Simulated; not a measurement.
# Cost against accuracy in the optics of PbSe (Clausthalite), part 2 of 2

How far do the settings move the optical read-outs of PbSe (Clausthalite)?

DFT, PBE, plane-wave PAW, default files, scalar-relativistic, independent-particle optical response without local fields.

So far. Step 4 (Functional LDA): ε∞ goes from 22.9 to 26.3, the least direct gap goes from 0.287 to 0.184 eV, the onset goes from 0.542 to 0.428 eV and the main peak goes from 2.55 to 2.42 eV, at 2.1 times the base run's time. Step 5 (Functional PBEsol): ε∞ goes from 22.9 to 25.2, the least direct gap goes from 0.287 to 0.201 eV, the onset goes from 0.542 to 0.445 eV and the main peak goes from 2.55 to 2.48 eV, at 2.1 times the base run's time.

### Step 6. Spin-orbit coupling (continued)

Level of this step: DFT, PBE, plane-wave PAW, default files, with spin-orbit coupling, independent-particle optical response without local fields.

The runs together. The Im ε by photon energy; read off at these points:

```csv
photon energy (eV),base run,spin-orbit coupling
0.00,0,0
0.50,1.66,13.6
1.00,4.33,18.6
1.50,10.9,20.1
2.00,24.7,34.7
2.30,41.8,44.1
2.50,52.2,37.2
3.00,24.0,16.6
3.50,14.7,10.4
4.00,8.16,7.85
4.50,4.95,5.25
5.00,3.42,3.84
5.50,2.80,3.03
6.00,2.46,2.53
6.50,2.69,2.51
7.00,4.20,2.63
7.50,2.92,3.80
8.00,4.76,4.50
8.50,2.94,2.89
9.00,2.13,2.48
9.50,2.17,2.21
10.00,2.15,1.71
10.50,1.75,1.71
11.00,1.56,1.49
11.50,1.35,1.31
12.00,1.15,1.26
12.50,0.946,0.964
13.00,0.831,0.908
13.50,0.613,0.674
14.00,0.448,0.499
14.50,0.390,0.422
15.00,0.348,0.369
15.50,0.312,0.330
16.00,0.333,0.364
16.50,0.325,0.400
17.00,0.319,0.466
17.50,0.317,0.394
18.00,0.507,0.527
18.50,0.649,0.516
19.00,0.650,0.561
19.50,0.507,0.625
20.00,0.464,0.702
```

ε∞ goes from 22.9 to 39.7, the least direct gap goes from 0.287 to 0.197 eV, the onset goes from 0.542 to 0.199 eV and the main peak goes from 2.55 to 2.29 eV, at 8.3 times the base run's time.

### Step 7. Norm-conserving files

The geometry of step 2 again, with the potentials and the cutoff changed.

Another family of potentials for the same physics.

This step: DFT, PBE, plane waves, norm-conserving files, scalar-relativistic, independent-particle optical response without local fields.

input.yaml

```yaml
crystal:
  lattice:
    - [0.0, 3.06065, 3.06065]
    - [3.06065, 0.0, 3.06065]
    - [3.06065, 3.06065, 0.0]
  atoms:
    - { symbol: Pb, position: [0.0, 0.0, 0.0] }
    - { symbol: Se, position: [0.5, 0.5, 0.5] }
kpoints:
  mp_grid: { grid: [6, 6, 6] }
scf:
  occupations: { method: gaussian, width: 0.02 }
hamiltonian:
  xc: pbe
  pseudopotentials: { kind: nc }
output:
  optics:
    e_range: [0, 20]
    de: 0.05
    sigma: 0.1
    nscf_kmesh: { grid: [10, 10, 10] }
    bands: { spectra_wanted_up_to: 20 }
```

The cutoff isn't typed and follows the default for these files.

Launch:

```bash
$ dft run input.yaml --threads 4 --pin off --max-ram 8192MiB --backend cpu --events-out ev --progress --plain --runs-dir out
```

Numbers of over 12 decimals in the logs are rounded to 6 here.

Output:

```text
[...]
Crystal: 2 atoms, lattice volume = 57.342 Å³
Basis set: ecut = 1170.089609 eV, 5161 PW (Γ)
Bands: 19, of which v1, the nominal top of the filled ones, is band 15 counted from 1 (14 counted from 0)
[...]
k-points: 16 of 216
[...]
SCF 1 converged in 7 iterations: F = -5554.816121 eV  dr2 = 6.88e-9
[...]
SCF converged after 7 iterations
Free energy (F): -5554.816121 eV
[...]
Fermi energy:    9.639544 eV
[...]
(head of the table of spectra)
# eps_inf(xx yy zz) = 22.744269 22.744269 22.744269
# eps_inf_bands = all
# eps_inf_summed_bands(xx yy zz) = 22.668423 22.668423 22.668423
# eps_inf_completed(xx yy zz) = 22.744269 22.744269 22.744269
# k_sum = mesh_cells
# eps2_relative_error = 0.0030
# eps_inf_relative_error = 0.0037
# f_sum_n_eff(xx yy zz) = 20.966164 20.966164 20.966164 of n_electrons = 30.000000
# f_sum_n_eff_momentum_only(xx yy zz) = 18.639609 18.639609 18.639609
# n_bands = 46
# n_bands_set_by = photon_energy
# valid_up_to_ev = 31.105715
# evaluated_top_ev = 81.350000
# band_completion = completed
# lanczos_steps = 13
# wanted_up_to_ev = 20.000000
# change_inside_cells = 0.0005 (estimated)
```

It took 21 s on 4 threads of Arm Neoverse V1, shared host; peak memory 1.1 GiB; 81 s of CPU time.

This step gave:

| Property | Result |
| --- | --- |
| electronic dielectric constant ε∞, mean over x, y and z (by symmetry where fewer were run) | 22.74 |
| absorption onset, first axis (α over 10⁴ cm⁻¹, or the direct gap if that lies higher) | 0.5450 eV |
| main peak of Im epsilon, first axis | 2.552 eV |
| centre of weight of the strongest loss peak in the window | 14.77 eV |
| photocurrent from vertical transitions in a film 500 nm thick on a perfect mirror (two passes), AM1.5G, no front reflection, all carriers collected | 64.28 mA/cm² |
| least direct gap on the mesh | 0.2917 eV |
| bands summed | 46 |
| spectra valid up to | 31.11 eV |
| program's estimate of the k-sum error in Im epsilon | 0.3 % |
| electrons in the f-sum | 20.97 |

The Im ε has structure finer than the step of the table below, so its rows give means over 1 eV, whole bins alone (the curve runs from 0 to 20 eV). Peaks (eV: height): base run 2.5: 52.8; norm-conserving files 2.5: 52.6.

The runs together. Table of Im ε by photon energy; means over each step:

```csv
photon energy (eV),base run,norm-conserving files
1,4.89,4.83
2,27.5,27.1
3,29.3,29.3
4,8.75,8.76
5,3.56,3.55
6,2.59,2.58
7,3.11,3.08
8,3.79,3.74
9,2.42,2.39
10,2.04,2.01
11,1.53,1.50
12,1.15,1.13
13,0.811,0.793
14,0.463,0.448
15,0.345,0.332
16,0.323,0.311
17,0.310,0.301
18,0.503,0.493
19,0.623,0.625
```

ε∞ goes from 22.9 to 22.7, the least direct gap goes from 0.287 to 0.292 eV, the onset goes from 0.542 to 0.545 eV and the main peak stays at 2.55 eV, at 2.3 times the base run's time.

### Step 8. Cost and result

Times are for 4 threads of Arm Neoverse V1, shared host. Results by setting:

```csv
no.,run,"electronic dielectric constant ε∞, mean over x, y and z (by symmetry where fewer were run)",least direct gap on the mesh (eV),"absorption onset, first axis (α over 10⁴ cm⁻¹, or the direct gap if that lies higher) (eV)","main peak of Im epsilon, first axis (eV)",time,memory (GiB)
1,spectrum,22.88,0.2874,0.5419,2.546,9 s,0.81
2,functional r2SCAN,17.62,0.5732,0.8440,2.904,17 s,0.96
3,functional LDA,26.31,0.1844,0.4279,2.424,19 s,0.8
4,functional PBEsol,25.20,0.2008,0.4454,2.482,19 s,0.80
5,spin-orbit coupling,39.73,0.1974,0.1989,2.294,75 s,1.9
6,norm-conserving files,22.74,0.2917,0.5450,2.552,21 s,1.1
```

### Step 9. What came out

- electronic dielectric constant ε∞, mean over x, y and z (by symmetry where fewer were run) (independent particles): 22.9
- absorption onset, first axis (α over 10⁴ cm⁻¹, or the direct gap if that lies higher): 0.542 eV
- main peak of Im epsilon, first axis: 2.55 eV
- centre of weight of the strongest loss peak in the window, first axis: 14.9 eV
- photocurrent from vertical transitions in a film 500 nm thick on a perfect mirror (two passes), AM1.5G, no front reflection, all carriers collected: 64.4 mA/cm²

ε∞ moves most in “spin-orbit coupling” (+74 %), “functional r2SCAN” (-23 %) and “functional LDA” (+15 %). It changes by under 1 % in “norm-conserving files”. The absorption coefficient passes 10⁴ cm⁻¹ at 0.54 eV, in the infrared, so it absorbs across the visible. Across the runs of step 8 the electronic dielectric constant ε∞, mean over x, y and z (by symmetry where fewer were run) runs from 17.6 (functional r2SCAN) to 39.7 (spin-orbit coupling), while the wall time spans a factor of 8.3. Excitons and phonon-assisted transitions are missing, and so are local fields; PBE gaps are as a rule too small, which pulls the onset down and ε∞ up, while the missing spin-orbit coupling works the other way with such heavy atoms. In the base run ε includes the program's bounded estimate of what the bands above those summed add. Spin-orbit coupling is left out of the base run although heavy atoms are present.

[Logs are printed without paths, hosts, clocks, repeated set-up lines and the standing remarks that a program may print on its own settings, such as how far it seeks lower states.]

[Hosts, paths, dates, database ids (printed as entryN), source tags and the programs' standing remarks are cut or masked in the printed files.]
